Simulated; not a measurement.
Planning a run of the program on HfNCl (layers cut from the bulk crystal). The input:

```yaml
crystal:
  lattice:
    - [3.5745666342, 0.0, 0.0]
    - [-1.7872833171, 3.0956655128, 0.0]
    - [0.0, 0.0, 35.7]
  atoms:
    - { symbol: Cl, position: [0.6085988833, 0.3914011167, 0.4126051116] }
    - { symbol: Hf, position: [0.9419322167, 0.0580677833, 0.4633982481] }
    - { symbol: "N", position: [0.27526555, 0.72473445, 0.4759285467] }
    - { symbol: "N", position: [0.9419322167, 0.0580677833, 0.5240714533] }
    - { symbol: Hf, position: [0.27526555, 0.72473445, 0.5366017519] }
    - { symbol: Cl, position: [0.6085988833, 0.3914011167, 0.5873948884] }
  periodic: [true, true, false]
kpoints:
  mp_grid: { grid: [6, 6, 1] }
hamiltonian:
  xc: pbe
  pseudopotentials: { kind: paw, paw: { folder: soft_1 } }
scf:
  occupations: { method: fixed }
  convergence: { dr2_threshold: 1.0e-10 }
gw:
  n_empty_bands: 470
  ecut_chi: 65.0
  qp_bands: [v2, c2]
  qp_kpoints: band_edges
  screening: { model: contour_deformation }
```

```sh
dft run input.yaml --threads 4 --pin off --max-ram 17510MiB --backend cpu --events-out ev --progress --plain --runs-dir out
```

Estimate wall time and host memory on 4 threads of Arm Neoverse V2, shared host.

It took 3.4 min; on shared hardware allow 1.7 min to 6.7 min. Peak host memory was 3.3 GiB. The sizes that set the cost: 7613 plane waves a state, 7 irreducible k points, 508 bands summed, 497 plane waves in the screening and 13 SCF cycles.

The screening grows as filled bands × empty bands × pairs of k points, times the square of the screening basis for the matrix.

[Paths, hosts, dates, memory and timing lines, banners, echoed tables and standing remarks are left out of the program output.]

[Logs are printed without paths, hosts, clocks, repeated set-up lines and the standing remarks that a program may print on its own settings, such as how far it seeks lower states.]

[Runs of the session that timed out or met a known fault of the program may be left out.]

[Cells called generated may have been cut or substituted from an entry of the Crystallography Open Database or the Materials Project.]

[Hosts, paths, dates, database ids (printed as entryN), source tags and the programs' standing remarks are cut or masked in the printed files.]
